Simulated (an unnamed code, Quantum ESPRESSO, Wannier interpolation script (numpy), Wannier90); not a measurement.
# Fe4N: cost and accuracy of the Hall conductivities, part 2 of 3

Aim: repeat the whole chain for Fe4N with tighter settings, and see what each step buys.

unnamed code; PBE, plane waves, spinors with spin–orbit coupling; Wannier interpolation.

So far. Step 5 (The state with spin–orbit coupling, the unnamed code): Against the run before, the free energy moves by -781 meV an atom.

**6. The Wannier set**

Level of this step: PBE plane-wave DFT on spinors with spin-orbit coupling, norm-conserving fully relativistic potentials; Wannier functions (unnamed code).

The Wannier step is made anew for this run.

Trial orbitals: Fe 4s, Fe 4p, Fe 3d, N 2s and N 2p (80 spinor functions). The windows are counted from the Fermi energy of the run before: outer to 48.0 eV above it, frozen to 3.0 eV.

File input.yaml:

```yaml
crystal:
  lattice:
    - [3.673673, 0.0, 0.0]
    - [0.0, 3.673673, 0.0]
    - [0.0, 0.0, 3.673673]
  atoms:
    - { symbol: Fe, position: [0.0, 0.5, 0.5], spin: 2.8, spin_axis: [0.0, 0.0, 1.0] }
    - { symbol: Fe, position: [0.5, 0.5, 0.0], spin: 2.8, spin_axis: [0.0, 0.0, 1.0] }
    - { symbol: Fe, position: [0.5, 0.0, 0.5], spin: 2.8, spin_axis: [0.0, 0.0, 1.0] }
    - { symbol: Fe, position: [0.0, 0.0, 0.0], spin: 2.8, spin_axis: [0.0, 0.0, 1.0] }
    - { symbol: "N", position: [0.5, 0.5, 0.5] }
kpoints:
  mp_grid: { grid: [6, 6, 6] }
scf:
  occupations: { method: fermi_dirac, width: 0.05 }
  n_extra_bands: 45
  max_iter: 120
  lower_state_search: "off"
hamiltonian:
  xc: pbe
  pseudopotentials: { kind: nc_fr }
magnetization:
  noncollinear: true
  spin_orbit: true
basis:
  ecutwfc: 980.0
checkpoint:
  read: ck
  post_process_only: true
output:
  wannier:
    kmesh: [4, 4, 4]
    projections:
      - { species: Fe, l: s, shell: 4 }
      - { species: Fe, l: p, shell: 4 }
      - { species: Fe, l: d, shell: 3 }
      - { species: "N", l: s, shell: 2 }
      - { species: "N", l: p, shell: 2 }
    seedname: w
    disentanglement:
      window: [0.55, 67.1]
      frozen_window: [0.55, 22.1]
      conv_tol: 1.0e-07
      mix: 0.5
    minimise: true
    stability_check: false
    conv_tol: 1.0e-05
    max_iter: 1500
    write_tb: true
    ahc: { kmesh: [12, 12, 12], sigma_tolerance_s_per_cm: 10.0 }
```

The run is started by

```sh
dft run input.yaml --threads 8 --pin off --max-ram 24576MiB --backend cpu --events-out ev --progress --plain --runs-dir out
```

Numbers of over 12 decimals in the logs are rounded to 6 here.

What it wrote:

```text
[...]
Fe: the file doesn't list 4p, so it is added from the neutral free atom
[...]
Crystal: 5 atoms, lattice volume = 49.579 Å³
Basis set: ecut = 980 eV, 3407 PW (Γ)
Bands: 114, of which v1, the nominal top of the filled ones, is band 69 counted from 1 (68 counted from 0)
Symmetry: 8 space group operations + 8 with time reversal
[...]
k-points: 40 of 216 (time reversal used)
[...]
k-point 1: bands = [... 65 lower, 18.3764, 18.4663, 18.6709, 18.7225, 19.2921, 19.3774, 20.7421, 20.7515, ... 41 higher]
  k-point 2: bands = [... 65 lower, 18.4010, 18.4556, 18.9946, 19.0492, 19.0771, 19.2825, 19.9042, 19.9542, ... 41 higher]
  k-point 39: bands = [... 65 lower, 18.3736, 18.3760, 18.4764, 18.4877, 18.5186, 18.8534, 18.8580, 20.6103, ... 41 higher]
Wannier search: line search 1 of at most 1500: gauge-dependent spread (as the search counts it) 31.3842011 Å², largest recent change 8.2e0 Å² against conv_tol 1.0e-5 Å², 0 stops escaped
[key lines of the parts left out:]
Magnetization: |M| = 9.2901 μB,  M = (+0.0000, +0.0000, +9.2901) μB
Free energy (F): -13922.382387 eV
Fermi energy:    19.103819 eV
```

It took 17 min on 8 threads of Arm Neoverse V1, shared host; peak memory 2.8 GiB; 2.3 h of CPU time.

Read from the output:

| Quantity | Value |
| --- | --- |
| gauge-invariant spread | 42.97 Å² |
| total spread | 70.00 Å² |
| line searches of the spread | 50 |
| subspace iterations | 117 |

The run warns that some states missed the solver's threshold; the test on the path below shows whether that reached the model.

**7. Berry-phase sums**

The script again builds its own model from the overlaps and sums it.

File berry.in:

```
seed = w
model = projections
fermi_energy = 19.10382
temperature = 300
threads = 8
electrons = 37
moments = -0.000 0.000 2.081  -0.000 -0.000 2.081  -0.000 -0.000 2.081  0.000 -0.000 2.829  -0.000 -0.000 0.855
meshes = 28 28 28  56 56 56  84 84 84
reduce_mesh = true
outer_window = 0.55 66.88
frozen_window = 0.55 22.10
subspace_iterations = 15
spread_steps = 150
start = atomic
l_leaves_out = 5 6 7 8  # p shells of the metals
broadening = 0.05
plane = -0.5 -0.0 -0.5  1 0 0  0 0 1
plane_points = 61
node_window = 0.2
node_mesh = 10
tight_binding_limit = true
bands_file = bands.tsv
path = 0 0 0  0 0.5 0  0.5 0.5 0  0 0 0  0.5 0.5 0.5  0 0.5 0
check_window = 1.5
```

The run is started by

```sh
python berry.py berry.in
```

What it wrote:

```text
Wannier interpolation of Berry-phase quantities

 bands 178, functions 80, k-points 64 (4 4 4), neighbours 6
 states in the outer window: 139 to 145; frozen: 48 to 51
 subspace: Omega_I = 43.2820 A^2 after 15 iterations; least singular value of the projections 6.94e-02; spread descent 44 steps; share on the trial orbitals 0.9899
 total spread 70.9601 A^2
   n      centre (A)                     spread (A^2)
   1    0.0000    1.8368    1.8368     1.3751
   2    0.0000    1.8368    1.8368     1.4023
   3    1.8368    1.8368    0.0000     1.3568
   4    1.8368    1.8368    0.0000     1.3786
   5    1.8368    0.0000    1.8368     1.3751
   6    1.8368    0.0000    1.8368     1.4023
[...]
sums are averaged over 16 operations of the point group (8 with time reversal)
 Fermi level of the model for 37 electrons at 300 K: 19.1172 eV (+13 meV from the typed one)

 bands on the path within 1.5 eV of the Fermi level: miss against the run's own, r.m.s. 4.6 meV, largest 54 meV (2375 levels)
 model ready after 75 s

 anomalous Hall conductivity at the Fermi level (S/cm)
   mesh            T = 0: yz          zx          xy    |  T: yz          zx          xy       seconds   points summed
   28   28   28          0.0         0.0     -1390.7  |         0.0         0.0     -1177.4      57.1     21952
   56   56   56          0.0         0.0     -1483.3  |         0.0         0.0     -1412.5      48.1     18432
   84   84   84          0.0         0.0     -1371.4  |         0.0         0.0     -1349.3     120.0     46464
 mesh 28 28 28: spin Hall z:xy x:yz y:zx      -2.5     -86.8     -85.6; orbital    2338.7    2368.0    2377.0; Nernst   0.000   0.000  -2.579
 mesh 56 56 56: spin Hall z:xy x:yz y:zx      -0.8     -59.6     -93.7; orbital    2343.0    2364.2    2389.8; Nernst   0.000   0.000   1.886
 mesh 84 84 84: spin Hall z:xy x:yz y:zx      -3.8     -68.3     -97.0; orbital    2329.7    2345.2    2377.9; Nernst   0.000   0.000  -1.598
 without the off-diagonal position elements, mesh 56 56 56, at T:         0.0         0.0     -1412.4
 largest part removed by the averaging on the shifted mesh 28 28 28 (noise of model and mesh): ahc 37, shc 14, ohc 62

 at the Fermi level, T = 300 K: states below 37.000, density of states 6.843 /eV a cell
 anomalous Nernst conductivity yz zx xy (A/(m K)):     0.000     0.000    -1.598
 plasma energies xx yy zz (eV):    4.157    4.157    4.159
 spin moment of the model (muB):    0.000    0.000    9.355
 orbital moment about the atoms (muB):   0.0000   0.0000   0.2667
 spin Hall conductivity ((hbar/e) S/cm); rows current, columns field
   x         0.0        0.0        0.0
             0.0        0.0      -68.3
             0.0       97.0        0.0
   y         0.0        0.0       68.3
             0.0        0.0        0.0
           -97.0        0.0        0.0
   z         0.0       -3.8        0.0
             3.8        0.0        0.0
             0.0        0.0        0.0
 orbital (atom-centred) Hall conductivity ((hbar/e) S/cm); rows current, columns field
   x         0.0        0.0        0.0
             0.0        0.0     2345.2
             0.0    -2377.9        0.0
   y         0.0        0.0    -2345.2
             0.0        0.0        0.0
          2377.9        0.0        0.0
   z         0.0     2329.7        0.0
         -2329.7        0.0        0.0
             0.0        0.0        0.0
[...]
curvature map on 61 x 61 points: largest |Omega| x y z (A^2)     2161.7        0.0     3047.8

 touching points of neighbouring bands within 0.2 eV: 40 found (36 s; the search isn't exhaustive)
    k (fractional)              lower band  E-EF (eV)  Chern number
   0.0000   0.0000   0.0156       38       0.161 line or unresolved
  -0.2840   0.4088  -0.2783       38       0.024       +1
   0.4088  -0.2840  -0.2783       38       0.024       +1
   0.2866   0.2444  -0.0819       38       0.024 line or unresolved
   0.2444   0.2866  -0.0819       38       0.024 line or unresolved
  -0.1903  -0.1903   0.2245       36       0.061 line or unresolved
   0.2262   0.2262   0.2177       36       0.065 line or unresolved
  -0.1903   0.1903   0.2245       36       0.061 line or unresolved
   0.1903  -0.1903   0.2245       36       0.061 line or unresolved
  -0.2866   0.2444  -0.0819       38       0.024 line or unresolved
   0.2444  -0.2866  -0.0819       38       0.024 line or unresolved
  -0.2827  -0.2827   0.4084       38       0.026 line or unresolved
  -0.1707   0.4435  -0.1021       37       0.146 line or unresolved
   0.4435  -0.1707  -0.1021       37       0.146 line or unresolved
  -0.3880  -0.1898   0.0000       38       0.085 line or unresolved
  -0.1898  -0.3880   0.0000       38       0.085 line or unresolved
  -0.2874   0.3477   0.0000       37      -0.030 line or unresolved
   0.3477  -0.2874   0.0000       37      -0.030 line or unresolved
  -0.1584  -0.2737  -0.2056       37       0.058 line or unresolved
  -0.2737  -0.1584  -0.2056       37       0.058 line or unresolved
   0.1552   0.0000  -0.1615       38       0.168 line or unresolved
   0.0000   0.1552  -0.1615       38       0.168 line or unresolved
  -0.3876   0.2201   0.5000       37      -0.145 line or unresolved
   0.2201  -0.3876   0.5000       37      -0.145 line or unresolved
  -0.0002   0.0002   0.2394       38       0.180 line or unresolved
  -0.2895  -0.2897   0.0000       38      -0.005 line or unresolved
  -0.2791  -0.2925   0.5000       37      -0.104 line or unresolved
   0.0000   0.1552   0.1615       38       0.168 line or unresolved
   0.1553   0.0000   0.1615       38       0.168 line or unresolved
  -0.1754   0.4228   0.5000       37      -0.073 line or unresolved
   0.4228  -0.1755  -0.5000       37      -0.073 line or unresolved
   0.5000  -0.1559  -0.1188       37       0.190 line or unresolved
  -0.1559  -0.5000  -0.1188       37       0.190 line or unresolved
   0.2560  -0.1009  -0.2564       38       0.033 line or unresolved
  -0.1009   0.2560  -0.2565       38       0.033 line or unresolved
   0.1538  -0.1538  -0.2715       38       0.067 line or unresolved
  -0.1538   0.1538  -0.2715       38       0.067 line or unresolved
  -0.1009   0.2560   0.2565       38       0.033 line or unresolved
   0.2560  -0.1009   0.2564       38       0.033 line or unresolved
   0.3075   0.0000   0.3824       36      -0.086 line or unresolved

 done after 394 s
```

Elapsed: 6.6 min, on 8 threads; peak memory 1 GiB.

The model follows the run's bands within 1.5 eV of the Fermi energy to 4.6 meV r.m.s. and 54 meV at worst, inside the 50 and 400 meV that were set as limits.

On the meshes from coarse to fine the Hall conductivity along the spin axis at 300 K reads -1177, -1412 and -1349 S/cm. The last step changes it by about 5 %.

On the meshes from coarse to fine the spin Hall component z:xy at 300 K reads -2, -1 and -4 (hbar/e) S/cm. The value is small, and the last step changes it by about 3.

**8. SCF on spinors, the unnamed code**

The chain is run anew with the cutoff, the self-consistent mesh, the Wannier mesh and the top of the frozen window raised together, so their effects aren't told apart.

Starting order: parallel moments, majority spin along (0.00, 0.00, 1.00).

input.yaml, the sections that differ from step 6:

```yaml
kpoints:
  mp_grid: { grid: [7, 7, 7] }
  band_path:
    path:
      - [0.0, 0.0, 0.0]
      - [0.0, 0.5, 0.0]
      - [0.5, 0.5, 0.0]
      - [0.0, 0.0, 0.0]
      - [0.5, 0.5, 0.5]
      - [0.0, 0.5, 0.0]
    npoints: 15
basis:
  ecutwfc: 1220.0
output:
  write_bands: true
  eigenvalues: true
checkpoint:
  write: ck
# crystal, scf, hamiltonian, magnetization: as in step 6
```

The run is started by

```sh
dft run input.yaml --threads 8 --pin off --max-ram 24576MiB --backend cpu --events-out ev --progress --plain --runs-dir out
```

What it wrote:

```text
[...]
Crystal: 5 atoms, lattice volume = 49.579 Å³
Basis set: ecut = 1220 eV, 4801 PW (Γ)
Bands: 114, of which v1, the nominal top of the filled ones, is band 69 counted from 1 (68 counted from 0)
Symmetry: 8 space group operations + 8 with time reversal
[...]
k-points: 40 of 343 (time reversal used)
[...]
k-point 0: bands = [... 65 lower, 18.5073, 18.5103, 18.5301, 18.5607, 19.2273, 19.2297, 20.8602, 20.8686, ... 41 higher]
  k-point 1: bands = [... 65 lower, 18.4000, 18.4940, 18.6115, 18.6626, 19.2403, 19.3299, 20.7683, 20.7685, ... 41 higher]
  k-point 2: bands = [... 65 lower, 18.4292, 18.4885, 18.8722, 18.9260, 19.1578, 19.2443, 20.1065, 20.1512, ... 41 higher]
  k-point 39: bands = [... 65 lower, 18.4083, 18.4268, 18.5531, 18.8520, 18.8617, 19.2187, 19.2237, 20.4561, ... 41 higher]
[key lines of the parts left out:]
SCF converged after 19 iterations
Magnetization: |M| = 8.9663 μB,  M = (+0.0000, -0.0000, +8.9663) μB
Free energy (F): -13923.080775 eV
Fermi energy:    19.106213 eV
```

Wall time 2.1 min (8 threads); peak memory 3.5 GiB; 17 min of CPU time.

Numbers from this step:

| Property | Result |
| --- | --- |
| Fermi energy | 19.11 eV |
| magnetization | 8.966 μB |

The run ends ferromagnetic, in the typed pattern.

Against the run before, the free energy moves by -140 meV an atom.

**9. Overlaps and projections**

The Wannier step is made anew for this run.

Trial orbitals: Fe 4s, Fe 4p, Fe 3d, N 2s and N 2p (80 spinor functions). The windows are counted from the Fermi energy of the run before: outer to 48.0 eV above it, frozen to 4.0 eV.

input.yaml, the sections that differ from step 8:

```yaml
kpoints:
  mp_grid: { grid: [7, 7, 7] }
checkpoint:
  read: ck
  post_process_only: true
output:
  wannier:
    kmesh: [5, 5, 5]
    projections:
      - { species: Fe, l: s, shell: 4 }
      - { species: Fe, l: p, shell: 4 }
      - { species: Fe, l: d, shell: 3 }
      - { species: "N", l: s, shell: 2 }
      - { species: "N", l: p, shell: 2 }
    seedname: w
    disentanglement: { window: [0.54, 67.11], frozen_window: [0.54, 23.11] }
# crystal, scf, hamiltonian, magnetization, basis: as in step 8
```

What it wrote:

```text
[...]
Fe: the file doesn't list 4p, so it is added from the neutral free atom
[...]
Crystal: 5 atoms, lattice volume = 49.579 Å³
Basis set: ecut = 1220 eV, 4801 PW (Γ)
Bands: 114, of which v1, the nominal top of the filled ones, is band 69 counted from 1 (68 counted from 0)
Symmetry: 8 space group operations + 8 with time reversal
[...]
k-points: 40 of 343 (time reversal used)
[...]
--- Band table (eV; the first three rows and the last of 40) ---
  k-point 0: bands = [... 65 lower, 18.5073, 18.5103, 18.5301, 18.5607, 19.2273, 19.2297, 20.8602, 20.8686, ... 41 higher]
  k-point 1: bands = [... 65 lower, 18.4000, 18.4940, 18.6115, 18.6626, 19.2403, 19.3299, 20.7683, 20.7685, ... 41 higher]
  k-point 2: bands = [... 65 lower, 18.4292, 18.4885, 18.8722, 18.9260, 19.1578, 19.2443, 20.1065, 20.1512, ... 41 higher]
  k-point 39: bands = [... 65 lower, 18.4083, 18.4268, 18.5531, 18.8520, 18.8617, 19.2187, 19.2237, 20.4561, ... 41 higher]
[key lines of the parts left out:]
Magnetization: |M| = 8.9663 μB,  M = (-0.0000, +0.0000, +8.9663) μB
Free energy (F): -13923.080775 eV
Fermi energy:    19.106213 eV
```

It took 2.9 min on 8 threads; peak memory 4.4 GiB; 21 min of CPU time.

The run warns that some states missed the solver's threshold; the test on the path below shows whether that reached the model.

The run wrote the overlaps, projections and energies for the next step.

(Continued in part 3 of 3.)

[Logs and program files are shortened in this print: banners, set-up blocks, solver, clock and traceback lines can be left out without a mark of their own.]

[Logs are printed without paths, hosts, clocks, repeated set-up lines and the standing remarks that a program may print on its own settings, such as how far it seeks lower states.]

[Hosts, paths, dates, database ids (printed as entryN), source tags and the programs' standing remarks are cut or masked in the printed files.]

[Where a cell is said to come from a database of computed structures, the database is the Materials Project.]

[Lattice constants of own cells that a recipe calls measured were typed without a cited source.]

[This study's Quantum ESPRESSO runs used version 7.5.]
